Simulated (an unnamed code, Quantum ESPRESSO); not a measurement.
# CsBH4 (F-43m): modes at Γ and the response to a field, part 2 of 3

Which modes does CsBH4 (F-43m) have at the zone centre?

Quantum ESPRESSO 7.5; DFT LDA, scalar-relativistic, plane waves, PseudoDojo stringent norm-conserving pseudopotentials.

So far. Step 2 (A probe with smearing): A gap of 5.3 eV opens on this mesh, so the crystal is taken as an insulator; the start stands at -1.2 GPa. Step 4 (Ground state): The cell stands at -0.046 GPa, close enough for phonons. The relaxed cell has a = 7.034 Å (conventional setting).

### Step 5. Zone-centre response

At q = 0 one unit cell holds all displacements; symmetry groups them into irreducible representations that are solved one by one. The response to a field gives ε∞ and the Born charges, which polar modes need.

Contents of ph.in:

```
phonons
 &inputph
    prefix='x',
    outdir='./tmp',
    fildyn='g.dyn',
    tr2_ph=1.0d-18,
    epsil=.true.,
 /
0.000000000 0.000000000 0.000000000
```

Launch:

```bash
$ OMP_NUM_THREADS=1 mpirun -n 4 ph.x -nk 4 -in ph.in > ph.out
```

The log of the run:

```text
[banners, grids, parts of the stress and lines that vanish by symmetry left out]
[banner, memory and clock lines left out]
Program PHONON v.7.5

     ./tmp/x.save/

     IMPORTANT: XC functional enforced from input :
     Exchange-correlation= PW
                           (   1   4   0   0   0   0   0)
     Any further DFT definition will be discarded
     Please, verify this is what you really want

     G-vector sticks info

     Reading collected, re-writing distributed wavefunctions in ./tmp/

     Number and degeneracy of irreps per q-point
       N         xq(1)         xq(2)         xq(3)   N irreps
       1   0.000000000   0.000000000   0.000000000       7
        1   2   3   3   3   3   3

     Calculation of q =    0.0000000   0.0000000   0.0000000

     phonons

     bravais-lattice index     =            2
     lattice parameter (alat)  =      13.2929  a.u.
     unit-cell volume          =     587.2210 (a.u.)^3
     number of atoms/cell      =            6
     number of atomic types    =            3
     kinetic-energy cut-off    =      68.0000  Ry
     charge density cut-off    =     272.0000  Ry
     convergence threshold     =      1.0E-18
     beta                      =       0.7000
     number of iterations used =            4
     Exchange-correlation= PW
                           (   1   4   0   0   0   0   0)

     celldm(1)=   13.29292  celldm(2)=    0.00000  celldm(3)=    0.00000
     celldm(4)=    0.00000  celldm(5)=    0.00000  celldm(6)=    0.00000

     crystal axes: (cart. coord. in units of alat)
               a(1) = ( -0.5000  0.0000  0.5000 )
               a(2) = (  0.0000  0.5000  0.5000 )
               a(3) = ( -0.5000  0.5000  0.0000 )

     reciprocal axes: (cart. coord. in units 2 pi/alat)
               b(1) = ( -1.0000 -1.0000  1.0000 )
               b(2) = (  1.0000  1.0000  1.0000 )
               b(3) = ( -1.0000  1.0000 -1.0000 )

     Atoms inside the unit cell:

     Cartesian axes

     site n.  atom      mass           positions (alat units)
        1  Cs    132.9055   tau(    1) = (    0.00000    0.00000    0.00000  )
        2  B      10.8100   tau(    2) = (   -0.50000    0.50000    0.50000  )
        3  H       1.0080   tau(    3) = (   -0.39894    0.39894    0.60106  )
        4  H       1.0080   tau(    4) = (   -0.39894    0.60106    0.39894  )
        5  H       1.0080   tau(    5) = (   -0.60106    0.39894    0.39894  )
        6  H       1.0080   tau(    6) = (   -0.60106    0.60106    0.60106  )

     Computing dynamical matrix for
                    q = (   0.0000000   0.0000000   0.0000000 )

     25 Sym.Ops. (with q -> -q+G )

     G cutoff = 1217.4475  (  44399 G-vectors)     FFT grid: ( 50, 50, 50)
     number of k points=    16
                       cart. coord. in units 2pi/alat
        k(    1) = (   0.0000000   0.0000000   0.0000000), wk =   0.0092593
        k(    2) = (  -0.1666667   0.1666667  -0.1666667), wk =   0.0740741
        k(    3) = (  -0.3333333   0.3333333  -0.3333333), wk =   0.0740741
        [... further k-points left out ...]

     PseudoPot. # 1 for Cs read from file:
     ./pseudo/Cs.upf
     Pseudo is Norm-conserving + core correction, Zval =  9.0

     PseudoPot. # 2 for B  read from file:
     ./pseudo/B.upf
     Pseudo is Norm-conserving + core correction, Zval =  3.0

     PseudoPot. # 3 for H  read from file:
     ./pseudo/H.upf
     Pseudo is Norm-conserving, Zval =  1.0

     Mode symmetry, T_d (-43m)  point group:

     Electric field:
     Dielectric constant
     Born effective charges as d Force / d E

     Atomic displacements:
     There are    7 irreducible representations

     Representation     1      1 modes -  To be done

     Representation     2      2 modes -  To be done

     Representation     3      3 modes -  To be done

     Representation     4      3 modes -  To be done

     Representation     5      3 modes -  To be done

     Representation     6      3 modes -  To be done

     Representation     7      3 modes -  To be done

     Alpha used in Ewald sum =   2.7000

     Electric Fields Calculation

      thresh= 1.000E-02 alpha_mix =  0.700 |ddv_scf|^2 =  3.347E-08

      [... iterations left out ...]
      thresh= 1.850E-10 alpha_mix =  0.700 |ddv_scf|^2 =  2.919E-20

     End of electric fields calculation

          Dielectric constant in cartesian axis

          (       2.599846021       0.000000000       0.000000000 )
          (       0.000000000       2.599846021       0.000000000 )
          (       0.000000000       0.000000000       2.599846021 )

          Effective charges (d Force / dE) in cartesian axis without acoustic sum rule applied (asr)

           atom    1  Cs    Mean Z*:        1.25564
      Ex  (        1.25564        0.00000        0.00000 )
      Ey  (        0.00000        1.25564       -0.00000 )
      Ez  (        0.00000       -0.00000        1.25564 )
           atom    2  B     Mean Z*:        0.10515
      Ex  (        0.10515       -0.00000        0.00000 )
      Ey  (       -0.00000        0.10515        0.00000 )
      Ez  (        0.00000        0.00000        0.10515 )
           atom    3  H     Mean Z*:       -0.34031
      Ex  (       -0.34031        0.13774       -0.13774 )
      Ey  (        0.13774       -0.34031        0.13774 )
      Ez  (       -0.13774        0.13774       -0.34031 )
           atom    4  H     Mean Z*:       -0.34031
      Ex  (       -0.34031       -0.13774        0.13774 )
      Ey  (       -0.13774       -0.34031        0.13774 )
      Ez  (        0.13774        0.13774       -0.34031 )
           atom    5  H     Mean Z*:       -0.34031
      Ex  (       -0.34031       -0.13774       -0.13774 )
      Ey  (       -0.13774       -0.34031       -0.13774 )
      Ez  (       -0.13774       -0.13774       -0.34031 )
           atom    6  H     Mean Z*:       -0.34031
      Ex  (       -0.34031        0.13774        0.13774 )
      Ey  (        0.13774       -0.34031       -0.13774 )
      Ez  (        0.13774       -0.13774       -0.34031 )

          Effective charges Sum: Mean:       -0.00044
             -0.00044        0.00000        0.00000
              0.00000       -0.00044       -0.00000
              0.00000       -0.00000       -0.00044

          Effective charges (d Force / dE) in cartesian axis with asr applied:
           atom    1  Cs    Mean Z*:        1.25571
      E*x (        1.25571        0.00000        0.00000 )
      E*y (        0.00000        1.25571       -0.00000 )
      E*z (        0.00000       -0.00000        1.25571 )
           atom    2  B     Mean Z*:        0.10522
      E*x (        0.10522       -0.00000        0.00000 )
      E*y (       -0.00000        0.10522        0.00000 )
      E*z (       -0.00000        0.00000        0.10522 )
           atom    3  H     Mean Z*:       -0.34023
      E*x (       -0.34023        0.13774       -0.13774 )
      E*y (        0.13774       -0.34023        0.13774 )
      E*z (       -0.13774        0.13774       -0.34023 )
           atom    4  H     Mean Z*:       -0.34023
      E*x (       -0.34023       -0.13774        0.13774 )
      E*y (       -0.13774       -0.34023        0.13774 )
      E*z (        0.13774        0.13774       -0.34023 )
           atom    5  H     Mean Z*:       -0.34023
[...]
atom    6  H     Mean Z*:       -0.34023
[...]
Representation #   1 mode #   1

     Self-consistent Calculation

      thresh= 1.000E-02 alpha_mix =  0.700 |ddv_scf|^2 =  3.054E-07

      [... iterations left out ...]
      thresh= 1.384E-10 alpha_mix =  0.700 |ddv_scf|^2 =  2.241E-20

     End of self-consistent calculation

     Convergence has been achieved

     Representation #   2 modes #   2   3

     Self-consistent Calculation

[...]
[... iterations left out ...]
[...]
End of self-consistent calculation

     Convergence has been achieved

     Representation #   3 modes #   4   5   6

     Self-consistent Calculation

[...]
[... iterations left out ...]
[...]
End of self-consistent calculation

     Convergence has been achieved

     Representation #   4 modes #   7   8   9

     Self-consistent Calculation

[...]
[... iterations left out ...]
[...]
End of self-consistent calculation

     Convergence has been achieved

     Representation #   5 modes #  10  11  12

     Self-consistent Calculation

[...]
[... iterations left out ...]
[...]
End of self-consistent calculation

     Convergence has been achieved

     Representation #   6 modes #  13  14  15

     Self-consistent Calculation

[...]
[... iterations left out ...]
[...]
End of self-consistent calculation

     Convergence has been achieved

     Representation #   7 modes #  16  17  18

     Self-consistent Calculation

      thresh= 1.000E-02 alpha_mix =  0.700 |ddv_scf|^2 =  9.764E-08

      [... iterations left out ...]
      thresh= 1.675E-10 alpha_mix =  0.700 |ddv_scf|^2 =  4.111E-20

     End of self-consistent calculation

     Convergence has been achieved

     Number of q in the star =    1
     List of q in the star:
          1   0.000000000   0.000000000   0.000000000

          Dielectric constant in cartesian axis

          (       2.599846021       0.000000000       0.000000000 )
          (       0.000000000       2.599846021       0.000000000 )
          (       0.000000000       0.000000000       2.599846021 )

          Effective charges (d Force / dE) in cartesian axis without acoustic sum rule applied (asr)

           atom    1  Cs    Mean Z*:        1.25564
      Ex  (        1.25564        0.00000        0.00000 )
      Ey  (        0.00000        1.25564       -0.00000 )
      Ez  (        0.00000       -0.00000        1.25564 )
           atom    2  B     Mean Z*:        0.10515
      Ex  (        0.10515       -0.00000        0.00000 )
      Ey  (       -0.00000        0.10515        0.00000 )
      Ez  (        0.00000        0.00000        0.10515 )
           atom    3  H     Mean Z*:       -0.34031
      Ex  (       -0.34031        0.13774       -0.13774 )
      Ey  (        0.13774       -0.34031        0.13774 )
      Ez  (       -0.13774        0.13774       -0.34031 )
           atom    4  H     Mean Z*:       -0.34031
      Ex  (       -0.34031       -0.13774        0.13774 )
      Ey  (       -0.13774       -0.34031        0.13774 )
      Ez  (        0.13774        0.13774       -0.34031 )
           atom    5  H     Mean Z*:       -0.34031
      Ex  (       -0.34031       -0.13774       -0.13774 )
      Ey  (       -0.13774       -0.34031       -0.13774 )
      Ez  (       -0.13774       -0.13774       -0.34031 )
           atom    6  H     Mean Z*:       -0.34031
      Ex  (       -0.34031        0.13774        0.13774 )
      Ey  (        0.13774       -0.34031       -0.13774 )
      Ez  (        0.13774       -0.13774       -0.34031 )

          Effective charges Sum: Mean:       -0.00044
             -0.00044        0.00000        0.00000
              0.00000       -0.00044       -0.00000
              0.00000       -0.00000       -0.00044

          Effective charges (d Force / dE) in cartesian axis with asr applied:
           atom    1  Cs    Mean Z*:        1.25571
[...]
atom    2  B     Mean Z*:        0.10522
[...]
atom    3  H     Mean Z*:       -0.34023
[...]
atom    4  H     Mean Z*:       -0.34023
[...]
atom    5  H     Mean Z*:       -0.34023
      E*x (       -0.34023       -0.13774       -0.13774 )
      E*y (       -0.13774       -0.34023       -0.13774 )
      E*z (       -0.13774       -0.13774       -0.34023 )
           atom    6  H     Mean Z*:       -0.34023
      E*x (       -0.34023        0.13774        0.13774 )
      E*y (        0.13774       -0.34023       -0.13774 )
      E*z (        0.13774       -0.13774       -0.34023 )

     Diagonalizing the dynamical matrix

     q = (    0.000000000   0.000000000   0.000000000 )

 **************************************************************************
     freq (    1) =       0.046603 [THz] =       1.554523 [cm-1]
     freq (    2) =       0.046603 [THz] =       1.554523 [cm-1]
     freq (    3) =       0.046603 [THz] =       1.554523 [cm-1]
     freq (    4) =       5.376216 [THz] =     179.331277 [cm-1]
     freq (    5) =       5.376216 [THz] =     179.331277 [cm-1]
     freq (    6) =       5.376216 [THz] =     179.331277 [cm-1]
     freq (    7) =      10.599680 [THz] =     353.567252 [cm-1]
     freq (    8) =      10.599680 [THz] =     353.567252 [cm-1]
     freq (    9) =      10.599680 [THz] =     353.567252 [cm-1]
     freq (   10) =      31.437095 [THz] =    1048.628603 [cm-1]
     freq (   11) =      31.437095 [THz] =    1048.628603 [cm-1]
     freq (   12) =      31.437095 [THz] =    1048.628603 [cm-1]
     freq (   13) =      35.032358 [THz] =    1168.553664 [cm-1]
     freq (   14) =      35.032358 [THz] =    1168.553664 [cm-1]
     freq (   15) =      68.189886 [THz] =    2274.569758 [cm-1]
     freq (   16) =      70.116504 [THz] =    2338.834814 [cm-1]
     freq (   17) =      70.116504 [THz] =    2338.834814 [cm-1]
     freq (   18) =      70.116504 [THz] =    2338.834814 [cm-1]
 **************************************************************************

     Mode symmetry, T_d (-43m)  point group:

     freq (   1-   3) =          1.6  [cm-1]   --> T_2  G_15 P_4   I+R
     freq (   4-   6) =        179.3  [cm-1]   --> T_2  G_15 P_4   I+R
     freq (   7-   9) =        353.6  [cm-1]   --> T_1  G_25 P_5
     freq (  10-  12) =       1048.6  [cm-1]   --> T_2  G_15 P_4   I+R
     freq (  13-  14) =       1168.6  [cm-1]   --> E    G_12 P_3   R
     freq (  15-  15) =       2274.6  [cm-1]   --> A_1  G_1  P_1   R
     freq (  16-  18) =       2338.8  [cm-1]   --> T_2  G_15 P_4   I+R
```

This step gave:

* miss of the charge sum rule: 4.50e-4 e
* largest acoustic frequency at the zone centre before the sum rule: 1.55 cm⁻¹
* highest optical zone-centre mode (no LO-TO term): 2339 cm⁻¹
* lowest optical zone-centre mode: 179.3 cm⁻¹
* mean high-frequency dielectric constant: 2.600
* largest Born charge in size (third of the trace): 1.256 e

Optical modes; normalised displacements of the dynamical-matrix file. Modes at Γ, with each element's share of the kinetic energy:

| mode | frequency (cm⁻¹) | symmetry | Cs % | B % | H % |
| --- | --- | --- | --- | --- | --- |
| 1 | 179.3 | T2 | 10 | 67 | 23 |
| 2 | 179.3 | T2 | 10 | 67 | 23 |
| 3 | 179.3 | T2 | 10 | 67 | 23 |
| 4 | 353.6 | T1 | 0 | 0 | 100 |
| 5 | 353.6 | T1 | 0 | 0 | 100 |
| 6 | 353.6 | T1 | 0 | 0 | 100 |
| 7 | 1048.6 | T2 | 0 | 15 | 85 |
| 8 | 1048.6 | T2 | 0 | 15 | 85 |
| 9 | 1048.6 | T2 | 0 | 15 | 85 |
| 10 | 1168.6 | E | 0 | 0 | 100 |
| 11 | 1168.6 | E | 0 | 0 | 100 |
| 12 | 2274.6 | A1 | 0 | 0 | 100 |
| 13 | 2338.8 | T2 | 0 | 10 | 90 |
| 14 | 2338.8 | T2 | 0 | 10 | 90 |
| 15 | 2338.8 | T2 | 0 | 10 | 90 |

Displacements in mode 3 (179.3 cm⁻¹), the largest set to 1:
```
Cs1 -0.03  0.01 -0.11
B2   0.24 -0.07  1.00
H3   0.26 -0.10  0.96
H4   0.21 -0.09  0.94
H5   0.25 -0.04  0.95
H6   0.21 -0.05  0.94
```

Displacements in mode 8 (1048.6 cm⁻¹), the largest set to 1:
```
Cs1  0.00  0.00  0.00
B2  -0.21 -0.17  0.05
H3   1.00  0.78 -0.21
H4   0.21  0.03  0.53
H5   0.39  0.21 -0.82
H6   0.82  0.96 -0.08
```

Born charge (rows field, columns displacement), before the sum rule (e), principal values of the symmetric part by kind of site:

| atom | atoms with these values | low | middle | high | mean |
| --- | --- | --- | --- | --- | --- |
| Cs1 | 1 | 1.26 | 1.26 | 1.26 | 1.26 |
| B2 | 1 | 0.11 | 0.11 | 0.11 | 0.11 |
| H3 | 4 | -0.62 | -0.20 | -0.20 | -0.34 |

In full for B2:

```
0.11 0.00 0.00
0.00 0.11 0.00
0.00 0.00 0.11
```

High-frequency dielectric tensor:

```
2.60 0.00 0.00
0.00 2.60 0.00
0.00 0.00 2.60
```

The acoustic modes at Γ come out as far as 1.6 cm⁻¹ from zero, where they should vanish, a small numerical error; the Born charges miss their sum rule by 4.5e-4 e, which is good.

### Step 6. Modes with the sum rule

A rigid shift of the crystal must cost nothing, but grids and finite bases break this; the acoustic sum rule is imposed before the matrix is diagonalised again. With Born charges the intensities follow, and the static dielectric tensor.

Contents of dynmat.in:

```
 &input
    fildyn='g.dyn',
    asr='simple',
    lperm=.true.,
 /
```

Launch:

```bash
$ dynmat.x -in dynmat.in > dynmat.out
```

The log of the run:

```text
[banner, memory and clock lines left out]
Program DYNMAT v.7.5

     Reading Dynamical Matrix from file g.dyn
     ...Force constants read
     ...epsilon and Z* read
     A direction for q was not specified:TO-LO splitting will be absent

     Polarizability (A^3 units)
     multiply by 0.652196 for Clausius-Mossotti correction
        11.078305    0.000000    0.000000
         0.000000   11.078305    0.000000
         0.000000    0.000000   11.078305

     IR activities are in (D/A)^2/amu units

# mode   [cm-1]    [THz]      IR
    1     -0.00   -0.0000    0.0000
    2     -0.00   -0.0000    0.0000
    3      0.00    0.0000    0.0000
    4    179.30    5.3753    2.6177
    5    179.30    5.3753    2.6177
    6    179.30    5.3753    2.6177
    7    353.53   10.5984    0.0000
    8    353.53   10.5984    0.0000
    9    353.53   10.5984    0.0000
   10   1048.62   31.4367    1.4516
   11   1048.62   31.4367    1.4516
   12   1048.62   31.4367    1.4516
   13   1168.54   35.0320    0.0000
   14   1168.54   35.0320    0.0000
   15   2274.55   68.1893    0.0000
   16   2338.82   70.1160   10.3001
   17   2338.82   70.1160   10.3001
   18   2338.82   70.1160   10.3001

Electronic dielectric permittivity tensor (relative, adimensional)
         2.599846    0.000000    0.000000
         0.000000    2.599846    0.000000
         0.000000    0.000000    2.599846

 ... with zone-center polar mode contributions
         4.674135   -0.000000   -0.000000
        -0.000000    4.674135    0.000000
        -0.000000    0.000000    4.674135

[end of the log left out, with the tail of the file of modes that dynmat.x writes under the same name]
```

Read from the output:

* mean static dielectric constant: 4.674

Zone-centre frequencies as printed; negative means imaginary. Modes:

| mode | frequency (cm⁻¹) |
| --- | --- |
| 1 | 0 |
| 2 | 0 |
| 3 | 0 |
| 4 | 179.3 |
| 5 | 179.3 |
| 6 | 179.3 |
| 7 | 353.5 |
| 8 | 353.5 |
| 9 | 353.5 |
| 10 | 1049 |
| 11 | 1049 |
| 12 | 1049 |
| 13 | 1169 |
| 14 | 1169 |
| 15 | 2275 |
| 16 | 2339 |
| 17 | 2339 |
| 18 | 2339 |

Degenerate modes summed, no LO-TO term. Infrared lines, with heights relative to the strongest:

| position (cm⁻¹) | lines merged | label | IR intensity, relative |
| --- | --- | --- | --- |
| 179 | 3 | T2 | 25 |
| 354 | 3 | T1 | 0.0 |
| 1049 | 3 | T2 | 14 |
| 1169 | 2 | E | 0.0 |
| 2275 | 1 | A1 | 0.0 |
| 2339 | 3 | T2 | 100 |

Static dielectric tensor (ions relaxed, fixed cell):

```
4.67 0.00 0.00
0.00 4.67 0.00
0.00 0.00 4.67
```

The rule moves no optical mode by more than 0.1 cm⁻¹.

### Step 7. Sum rules set otherwise: a sum rule for molecules or wires on a crystal

This rule also removes rotations, which suits molecules and not a crystal; it is tried to see the harm.

Contents of dynmat.in:

```
 &input
    fildyn='g.dyn',
    asr='zero-dim',
    lperm=.true.,
 /
```

Launch:

```bash
$ dynmat.x -in dynmat.in > dynmat.out
```

The log of the run:

```text
[banner, memory and clock lines left out]
Program DYNMAT v.7.5

     Reading Dynamical Matrix from file g.dyn
     ...Force constants read
     ...epsilon and Z* read
     Acoustic Sum Rule: || Z*(ASR) - Z*(orig)|| =    1.829428E+00
     Acoustic Sum Rule: ||dyn(ASR) - dyn(orig)||=    5.898271E-02
     A direction for q was not specified:TO-LO splitting will be absent

     Polarizability (A^3 units)
     multiply by 0.652196 for Clausius-Mossotti correction
        11.078305    0.000000    0.000000
         0.000000   11.078305    0.000000
         0.000000    0.000000   11.078305

     IR activities are in (D/A)^2/amu units

# mode   [cm-1]    [THz]      IR
    1     -0.00   -0.0000    0.0000
    2     -0.00   -0.0000    0.0000
    3      0.00    0.0000    0.0000
    4      0.00    0.0000    0.0000
    5      0.00    0.0000    0.0000
    6      0.00    0.0000    0.0000
    7    179.32    5.3760    2.6177
    8    390.38   11.7034    4.5092
    9    390.38   11.7034    4.5092
   10   1035.64   31.0478    0.0153
   11   1035.64   31.0478    0.0153
   12   1048.63   31.4371    1.4516
   13   1168.55   35.0324    0.0000
   14   1168.55   35.0324    0.0000
   15   2274.57   68.1899    0.0000
   16   2338.83   70.1164   10.3001
   17   2341.73   70.2033    4.8877
   18   2341.73   70.2033    4.8877

Electronic dielectric permittivity tensor (relative, adimensional)
         2.599846    0.000000    0.000000
         0.000000    2.599846    0.000000
         0.000000    0.000000    2.599846

 ... with zone-center polar mode contributions
         3.789356   -0.442112   -0.442112
        -0.442112    3.789356    0.442112
        -0.442112    0.442112    3.789356

  6) =       0.000001 [THz] =       0.000048 [cm-1]
[end of the log left out, with the tail of the file of modes that dynmat.x writes under the same name]
```

The run ended normally, but on settings that are not sound.

The fault: a sum rule for molecules or wires on a crystal; 3 optical modes are projected out to zero frequency, as if they were rotations, and the static dielectric tensor is spoilt.

For a crystal the rule has to be 'simple' or 'crystal'.

Zone-centre frequencies as printed; negative means imaginary. Modes:

| mode | frequency (cm⁻¹) |
| --- | --- |
| 1 | 0 |
| 2 | 0 |
| 3 | 0 |
| 4 | 0 |
| 5 | 0 |
| 6 | 0 |
| 7 | 179.3 |
| 8 | 390.4 |
| 9 | 390.4 |
| 10 | 1036 |
| 11 | 1036 |
| 12 | 1049 |
| 13 | 1169 |
| 14 | 1169 |
| 15 | 2275 |
| 16 | 2339 |
| 17 | 2342 |
| 18 | 2342 |

[end of part 2 of 3]

[Host names and launcher messages were left out of these logs when they were recorded.]

[Logs are printed without paths, hosts, clocks, repeated set-up lines and the standing remarks that a program may print on its own settings, such as how far it seeks lower states.]

[Hosts, paths, dates, database ids (printed as entryN), source tags and the programs' standing remarks are cut or masked in the printed files.]
